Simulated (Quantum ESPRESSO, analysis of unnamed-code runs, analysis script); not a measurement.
# N_i in AlN (P6_3mc): levels at two cutoffs (Quantum ESPRESSO)

Aim: the levels and formation energies of N_i in AlN (P6_3mc), first at a low plane-wave cutoff, which gives cheap structures, then at a higher one. The model is a cell of 72 host atoms with 1 N put in.

Method: two cutoffs on one cell, in Quantum ESPRESSO 7.5.

## (1) Set-up

The cell holds 73 atoms: 36 Al and 37 N. Cell: a = 9.345 Å, b = 9.345 Å, c = 9.978 Å, α = 90.0°, β = 90.0°, γ = 120.0°. It derives from AlN (space group P6_3mc). Nearest the centre at fractional (0.667, 0.667, 0.345): N73 at 0.00 Å, Al65 at 2.03 Å, N67 at 2.03 Å, Al41 at 2.03 Å, N43 at 2.03 Å, Al33 at 2.04 Å, N35 at 2.04 Å, N68 at 2.37 Å.

Structure file:

```
CELL_PARAMETERS angstrom
9.34497 0.00000 0.00000
-4.67248 8.09298 0.00000
0.00000 0.00000 9.97783
ATOMIC_POSITIONS crystal
Al 0.22222 0.11111 0.24956
Al 0.11111 0.22222 0.49956
N 0.22222 0.11111 0.44044
N 0.11111 0.22222 0.19044
Al 0.22222 0.11111 0.74956
Al 0.11111 0.22222 0.99956
N 0.22222 0.11111 0.94044
N 0.11111 0.22222 0.69044
Al 0.22222 0.44444 0.24956
Al 0.11111 0.55556 0.49956
N 0.22222 0.44444 0.44044
N 0.11111 0.55556 0.19044
Al 0.22222 0.44444 0.74956
Al 0.11111 0.55556 0.99956
N 0.22222 0.44444 0.94044
N 0.11111 0.55556 0.69044
Al 0.22222 0.77778 0.24956
Al 0.11111 0.88889 0.49956
N 0.22222 0.77778 0.44044
N 0.11111 0.88889 0.19044
Al 0.22222 0.77778 0.74956
Al 0.11111 0.88889 0.99956
N 0.22222 0.77778 0.94044
N 0.11111 0.88889 0.69044
Al 0.55556 0.11111 0.24956
Al 0.44444 0.22222 0.49956
N 0.55556 0.11111 0.44044
N 0.44444 0.22222 0.19044
Al 0.55556 0.11111 0.74956
Al 0.44444 0.22222 0.99956
N 0.55556 0.11111 0.94044
N 0.44444 0.22222 0.69044
Al 0.55556 0.44444 0.24956
Al 0.44444 0.55556 0.49956
N 0.55556 0.44444 0.44044
N 0.44444 0.55556 0.19044
Al 0.55556 0.44444 0.74956
Al 0.44444 0.55556 0.99956
N 0.55556 0.44444 0.94044
N 0.44444 0.55556 0.69044
Al 0.55556 0.77778 0.24956
Al 0.44444 0.88889 0.49956
N 0.55556 0.77778 0.44044
N 0.44444 0.88889 0.19044
Al 0.55556 0.77778 0.74956
Al 0.44444 0.88889 0.99956
N 0.55556 0.77778 0.94044
N 0.44444 0.88889 0.69044
Al 0.88889 0.11111 0.24956
Al 0.77778 0.22222 0.49956
N 0.88889 0.11111 0.44044
N 0.77778 0.22222 0.19044
Al 0.88889 0.11111 0.74956
Al 0.77778 0.22222 0.99956
N 0.88889 0.11111 0.94044
N 0.77778 0.22222 0.69044
Al 0.88889 0.44444 0.24956
Al 0.77778 0.55556 0.49956
N 0.88889 0.44444 0.44044
N 0.77778 0.55556 0.19044
Al 0.88889 0.44444 0.74956
Al 0.77778 0.55556 0.99956
N 0.88889 0.44444 0.94044
N 0.77778 0.55556 0.69044
Al 0.88889 0.77778 0.24956
Al 0.77778 0.88889 0.49956
N 0.88889 0.77778 0.44044
N 0.77778 0.88889 0.19044
Al 0.88889 0.77778 0.74956
Al 0.77778 0.88889 0.99956
N 0.88889 0.77778 0.94044
N 0.77778 0.88889 0.69044
N 0.66667 0.66667 0.34500
```

Screening for the image-charge correction: ε∞ = (4.51, 4.51, 4.73) along x, y and z, ε0 = (8.19, 8.19, 9.69) along x, y and z, from a response run on this crystal (DFPT, PBEsol, ph.x of Quantum ESPRESSO) at that run's own cell.

The cell's shortest repeat is 9.3 Å.

## (2) The charge states at 27 Ry

Each charge needs its own total energy at its own relaxed structure. The first state starts from small random displacements of the atoms near the defect, and the others from the structure of a charge already relaxed. A uniform background keeps charged cells neutral.

Method: Quantum ESPRESSO plane-wave DFT, PBEsol, GBRV 1.5 PBEsol potentials. One state in full; the table below says how the others differ.

File pw.in:

```
&CONTROL
  calculation = 'relax'
  prefix = 'pwscf'
  outdir = './tmp'
  pseudo_dir = './pseudo'
  tprnfor = .true.
  disk_io = 'low'
  nstep = 70
  forc_conv_thr = 0.0019
  etot_conv_thr = 0.0001
/
&SYSTEM
  ibrav = 0
  nat = 73
  ntyp = 2
  ecutwfc = 27
  ecutrho = 216
  nbnd = 152
  occupations = 'fixed'
  tot_charge = -3
  nosym = .true.
/
&ELECTRONS
  conv_thr = 7d-08
  electron_maxstep = 100
  mixing_beta = 0.5
/
&IONS
  ion_dynamics = 'bfgs'
/
ATOMIC_SPECIES
Al    26.9815 al_pbesol_v1.uspp.F.UPF
N     14.0070 n_pbesol_v1.2.uspp.F.UPF
CELL_PARAMETERS angstrom
   9.3449669904   -0.0000000009    0.0000000000
  -4.6724836455    8.0929788936    0.0000000000
   0.0000000000    0.0000000000    9.9778323648
ATOMIC_POSITIONS crystal
Al     0.2222222233    0.1111111100    0.2495607640
Al     0.1111111100    0.2222222233    0.4995607640
[... 30 atom lines left out ...]
Al     0.5575339564    0.4407740257    0.2514292171
Al     0.4472405067    0.5538599212    0.4961588876
N      0.5536848850    0.4476719798    0.4376809530
N      0.4454331587    0.5536512422    0.1860322879
[... 4 atom lines left out ...]
Al     0.5503821406    0.7739821029    0.2520550731
[... 1 atom line left out ...]
N      0.5607548220    0.7774893686    0.4403344431
[... 14 atom lines left out ...]
Al     0.7836707068    0.5600405655    0.4991260058
[... 6 atom lines left out ...]
Al     0.8949958244    0.7816061770    0.2493390087
Al     0.7805338918    0.8948065723    0.5009880001
N      0.8905321615    0.7836952247    0.4396929049
N      0.7763248066    0.8845055895    0.1939022676
[... 4 atom lines left out ...]
N      0.6629206960    0.6688164364    0.3462978399
K_POINTS crystal
1
0.25 0.25 0.25 1.0
```

File pp_potential.in:

```
&INPUTPP
  prefix = 'pwscf'
  outdir = './tmp'
  filplot = 'potential.dat'
  plot_num = 11
/
&PLOT
  nfile = 1
  filepp(1) = 'potential.dat'
  iflag = 3
  output_format = 6
  fileout = 'potential.cube'
/
```

Command:

```console
$ OMP_NUM_THREADS=1 mpirun -n 8 pw.x -in pw.in > pw.out
$ OMP_NUM_THREADS=1 mpirun -n 8 pp.x -in pp_potential.in > pp_potential.out
```

The program printed:

```text
[shortened: banners, details of potentials and solvers, and blank lines are left out]
     one sub-group per band group will be used
     scalapack distributed-memory algorithm (size of sub-group:  2*  2 procs)
     bravais-lattice index     =            0
     lattice parameter (alat)  =      17.6594  a.u.
     unit-cell volume          =    5092.3587 (a.u.)^3
     number of atoms/cell      =           73
     number of atomic types    =            2
     number of electrons       =       296.00
     number of Kohn-Sham states=          152
     kinetic-energy cutoff     =      27.0000  Ry
     charge density cutoff     =     216.0000  Ry
     scf convergence threshold =      7.0E-08
     mixing beta               =       0.5000
     number of iterations used =            8  plain     mixing
     energy convergence thresh.=      1.0E-04
     force convergence thresh. =      1.9E-03
     Exchange-correlation= SLA  PW   PSX  PSC
                           (   1   4  10   8   0   0   0)
[...]
total energy              =    -987.94690289 Ry
     estimated scf accuracy    <          1.6E-09 Ry
     iteration #  7     ecut=    27.00 Ry     beta= 0.50
[...]
k = 0.2500 0.4330 0.2341 ( 12071 PWs)   bands (ev):
    -7.9633  -7.6618  -7.6226  -7.4516  -7.1944  -7.1691  -6.8061  -6.7239
[...]
highest occupied, lowest unoccupied level (ev):     8.8742   11.9211
!    total energy              =    -987.94690289 Ry
     estimated scf accuracy    <          2.2E-10 Ry
[...]
convergence has been achieved in   7 iterations
     Forces acting on atoms (cartesian axes, Ry/au):
     atom    1 type  1   force =    -0.00004161    0.00001887    0.00000035
[...]
Total force =     0.006078     Total SCF correction =     0.000019
[...]
bfgs converged in  12 scf cycles and  11 bfgs steps
[...]
End of BFGS Geometry Optimization
     Final energy             =    -987.9469028927 Ry
[...]
ATOMIC_POSITIONS (crystal)
Al               0.2233201829        0.1101731931        0.2500832567
[...]
JOB DONE.
```

The job ended after 3.2 min (8 MPI ranks of Arm Neoverse V1, shared host; peak memory 1.3 GiB).

The runs, on 8 MPI ranks of Arm Neoverse V1, shared host:

| charge | moment held (μB) | k-points | occupations | outcome | force calls | largest force component (eV/Å) | time |
| --- | --- | --- | --- | --- | --- | --- | --- |
| −3 | no spin | one point at (¼, ¼, ¼) | fixed | converged | 12 | 0.039 | 3.2 min |
| −1 | no spin | one point at (¼, ¼, ¼) | fixed | not converged | - | - | 1.9 min |
| −1 | no spin | one point at (¼, ¼, ¼) | 0.01 eV wide | converged | 36 | 0.027 | 8.3 min |
| +1 | no spin | one point at (¼, ¼, ¼) | fixed | not converged | - | - | 1.9 min |
| +1 | no spin | one point at (¼, ¼, ¼) | 0.01 eV wide | converged | 13 | 0.037 | 3.3 min |
| −2 | 1 | one point at (¼, ¼, ¼) | fixed | converged | 14 | 0.039 | 7 min |
| 0 | 1 | one point at (¼, ¼, ¼) | fixed | converged | 10 | 0.035 | 4.8 min |

## (3) The charge states at 40 Ry

Each charge needs its own total energy at its own relaxed structure. These runs start from structures relaxed at a lower cutoff in the same cell. A uniform background keeps charged cells neutral.

Method: Quantum ESPRESSO plane-wave DFT, PBEsol, GBRV 1.5 PBEsol potentials. One state in full; the table below says how the others differ.

File pw.in:

```
&CONTROL
  calculation = 'relax'
  prefix = 'pwscf'
  outdir = './tmp'
  pseudo_dir = './pseudo'
  tprnfor = .true.
  disk_io = 'low'
  nstep = 70
  forc_conv_thr = 0.00097
  etot_conv_thr = 0.0001
/
&SYSTEM
  ibrav = 0
  nat = 73
  ntyp = 2
  ecutwfc = 40
  ecutrho = 324
  nbnd = 152
  occupations = 'fixed'
  tot_charge = -3
  nosym = .true.
/
&ELECTRONS
  conv_thr = 7d-08
  electron_maxstep = 100
  mixing_beta = 0.5
/
&IONS
  ion_dynamics = 'bfgs'
/
ATOMIC_SPECIES
Al    26.9815 al_pbesol_v1.uspp.F.UPF
N     14.0070 n_pbesol_v1.2.uspp.F.UPF
CELL_PARAMETERS angstrom
   9.3449669907   -0.0000000009    0.0000000000
  -4.6724836458    8.0929788935    0.0000000000
   0.0000000000    0.0000000000    9.9778323650
ATOMIC_POSITIONS crystal
Al     0.2233201829    0.1101731931    0.2500832567
Al     0.1125628152    0.2219136112    0.4960720316
[... 30 atom lines left out ...]
Al     0.5647557530    0.4620930318    0.2628493222
Al     0.4659072904    0.5662216074    0.4864064528
N      0.5396113114    0.4109383648    0.4578116666
N      0.4348156620    0.5501153696    0.1784625631
[... 4 atom lines left out ...]
Al     0.5648564565    0.7689088469    0.2624847167
[... 1 atom line left out ...]
N      0.5395244851    0.7952399552    0.4567218413
[... 14 atom lines left out ...]
Al     0.7682009013    0.5658662332    0.4867042338
[... 1 atom line left out ...]
N      0.7830101223    0.5504769327    0.1789263313
[... 4 atom lines left out ...]
Al     0.8708670087    0.7688277390    0.2627169623
Al     0.7680934977    0.8692289088    0.4868286416
N      0.9223020194    0.7948677295    0.4573923872
[... 5 atom lines left out ...]
N      0.6664000028    0.6665382652    0.3594402438
K_POINTS crystal
1
0.25 0.25 0.25 1.0
```

pp_potential.in is that of step 2.

The program printed:

```text
[shortened: banners, details of potentials and solvers, and blank lines are left out]
[banner, memory and clock lines left out]
     one sub-group per band group will be used
     bravais-lattice index     =            0
     lattice parameter (alat)  =      17.6594  a.u.
     unit-cell volume          =    5092.3587 (a.u.)^3
     number of atoms/cell      =           73
     number of atomic types    =            2
     number of electrons       =       296.00
     number of Kohn-Sham states=          152
     kinetic-energy cutoff     =      40.0000  Ry
     charge density cutoff     =     324.0000  Ry
     scf convergence threshold =      7.0E-08
     mixing beta               =       0.5000
     number of iterations used =            8  plain     mixing
     energy convergence thresh.=      1.0E-04
     force convergence thresh. =      9.7E-04
     Exchange-correlation= SLA  PW   PSX  PSC
                           (   1   4  10   8   0   0   0)
     nstep                     =           70
[...]
energy             new  =    -988.6246224098 Ry
     new trust radius        =       0.0019234586 bohr
[...]
ATOMIC_POSITIONS (crystal)
Al               0.2233188528        0.1101735463        0.2500851293
[...]
Self-consistent Calculation
[...]
k = 0.2500 0.4330 0.2341 ( 21770 PWs)   bands (ev):
    -7.9361  -7.6335  -7.5947  -7.4239  -7.1653  -7.1402  -6.7744  -6.6934
[...]
highest occupied, lowest unoccupied level (ev):     8.8737   11.9204
!    total energy              =    -988.62472501 Ry
[...]
convergence has been achieved in   7 iterations
     Forces acting on atoms (cartesian axes, Ry/au):
     atom    1 type  1   force =    -0.00015842    0.00017354    0.00013256
[...]
Total force =     0.003538     Total SCF correction =     0.000023
[...]
bfgs converged in   4 scf cycles and   3 bfgs steps
[...]
End of BFGS Geometry Optimization
     Final energy             =    -988.6247250081 Ry
[...]
ATOMIC_POSITIONS (crystal)
Al               0.2233094178        0.1101939559        0.2501125899
```

It took 1.7 min on 8 MPI ranks; peak memory 2.1 GiB.

The runs, on 8 MPI ranks of Arm Neoverse V1, shared host:

| charge | moment held (μB) | k-points | occupations | outcome | force calls | largest force component (eV/Å) | time |
| --- | --- | --- | --- | --- | --- | --- | --- |
| −3 | no spin | one point at (¼, ¼, ¼) | fixed | converged | 4 | 0.023 | 1.7 min |
| −1 | no spin | one point at (¼, ¼, ¼) | 0.01 eV wide | converged | 7 | 0.016 | 2.7 min |
| +1 | no spin | one point at (¼, ¼, ¼) | 0.01 eV wide | converged | 10 | 0.023 | 4 min |
| −2 | 1 | one point at (¼, ¼, ¼) | fixed | converged | 3 | 0.019 | 2.7 min |
| 0 | 1 | one point at (¼, ¼, ¼) | fixed | converged | 6 | 0.024 | 4.3 min |

## (4) Corrections

A charged cell interacts with its periodic copies and the background. The energy of a point charge, screened by the host's static dielectric constant, removes the leading part. The potential at far atoms (Gaussian weight of 0.7 Å), less the host's and less the model's, gives a shift, which enters times the charge. Each cutoff has its own host run, band edges and elemental references.

The cutoff of 27 Ry, by state, in eV:

| charge | moment (μB) | energy over the host, electrons at the valence top | point-charge term | shift at far sites | its spread | correction |
| --- | --- | --- | --- | --- | --- | --- |
| −3 | 0 | -259.883 | 2.348 | 0.154 | 0.076 | 1.885 |
| −1 | 0 | -266.420 | 0.261 | 0.087 | 0.068 | 0.174 |
| +1 | 0 | -269.385 | 0.261 | 0.028 | 0.102 | 0.289 |
| −2 | 1 | -262.068 | 1.044 | 0.134 | 0.070 | 0.775 |
| 0 | 1 | -268.232 | 0.000 | 0.062 | 0.076 | 0.000 |

The cutoff of 40 Ry, by state, in eV:

| charge | moment (μB) | energy over the host, electrons at the valence top | point-charge term | shift at far sites | its spread | correction |
| --- | --- | --- | --- | --- | --- | --- |
| −3 | 0 | -260.074 | 2.348 | 0.154 | 0.075 | 1.886 |
| −1 | 0 | -266.653 | 0.261 | 0.088 | 0.069 | 0.173 |
| +1 | 0 | -269.625 | 0.261 | 0.029 | 0.102 | 0.289 |
| −2 | 1 | -262.271 | 1.044 | 0.133 | 0.070 | 0.777 |
| 0 | 1 | -268.457 | 0.000 | 0.064 | 0.077 | 0.000 |

## (5) Side by side

Gap and levels in eV, each from its own valence top; in brackets without the correction:

| cutoff | gap | (+1/0) | (0/−1) | (−1/−2) | (−2/−3) |
| --- | --- | --- | --- | --- | --- |
| 27 Ry | 4.038 | 0.865 (1.154) | 1.986 (1.812) | 4.953 (4.352) | 3.295 (2.185) |
| 40 Ry | 4.075 | 0.878 (1.168) | 1.978 (1.804) | 4.987 (4.383) | 3.305 (2.197) |

Formation energies in eV, Fermi level at the valence top, the exchanged atoms taken from or given to their elements:

| charge | 27 Ry | 40 Ry | difference |
| --- | --- | --- | --- |
| +1 | 3.938 | 3.966 | 0.028 |
| 0 | 4.803 | 4.844 | 0.041 |
| −1 | 6.789 | 6.822 | 0.033 |
| −2 | 11.742 | 11.809 | 0.067 |
| −3 | 15.037 | 15.114 | 0.077 |

## (6) Summary of results

| Property | Result |
| --- | --- |
| difference in the gap | 0.037 eV |
| largest difference in a level | 0.034 eV |
| largest difference in a formation energy | 0.077 eV |

**Reading.** The corrected levels differ by at most 0.034 eV, at (−1/−2), the gaps by 0.037 eV and the formation energies by 0.077 eV. The cutoff of 27 Ry gives (+1/0) at 0.86 and (0/−1) at 1.99 eV above the valence top, in a gap of 4.04 eV (charges −3 to +1 were run). The cutoff of 40 Ry gives (+1/0) at 0.88 and (0/−1) at 1.98 eV above the valence top, in a gap of 4.08 eV (charges −3 to +1 were run). From the first structures the second relaxations gained at most 0.003 eV. The remarks that follow take the numbers of the cutoff of 40 Ry. Of the steps between neighbouring charges, (−1/−2) (4.99 eV) lies outside the gap. Where such a step puts a carrier into a host band, it costs more at these k-points than at the band edge (no band-filling term is applied), and its value means little; where the carrier stays bound, the too small gap or a large relaxation puts the step outside. The step into charge −2 lies higher than the step out of it, so by these energies that charge is never the lowest (negative-U order). At this k-point the host supercell misses the unit cell's energy on a dense mesh by 0.016 eV an atom, so the levels may move on a mesh. The largest move off an ideal site is 0.3 Å at charge −2 and 1.4 Å at +1; each charge was relaxed from one start, so a lower structure may have been missed. At charge +1 filled and empty levels lie within 0.3 eV and only the state without spin was run, so a spin-aligned state could be lower. The added atom ends up to 1.4 Å from its starting site, where the model charge stands; other sites weren't tried, so a charge may sit in a place that isn't its lowest. The potential shift scatters over the far sites; times the charge that is up to 0.23 eV, a measure of how far the corrections hold. The elemental reference is the N2 molecule, taken at 0 K, with no correction of the binding and no zero-point energy. Core time for the states listed: 4 h with the cutoff of 27 Ry, the first from displaced ideal sites and the others chained to it, 2.1 h with the cutoff of 40 Ry from relaxed ones, on shared hosts. Two cutoffs alone don't show that the higher one is converged. Keep in mind: one k-point off the zone centre stands for the whole zone; PBEsol makes the gap too small and tends to spread out bound carriers.

[Logs are printed without paths, hosts, clocks, repeated set-up lines and the standing remarks that a program may print on its own settings, such as how far it seeks lower states.]

[Hosts, paths, dates, database ids (printed as entryN), source tags and the programs' standing remarks are cut or masked in the printed files.]

[Where a table of states has a column of steps, it counts the stored structures, which are thinned; the runs took as many ionic steps or more.]

[For some hosts the program warned that the k-mesh of the response run may be too coarse for force constants and the static dielectric constant; such warnings are not shown here.]
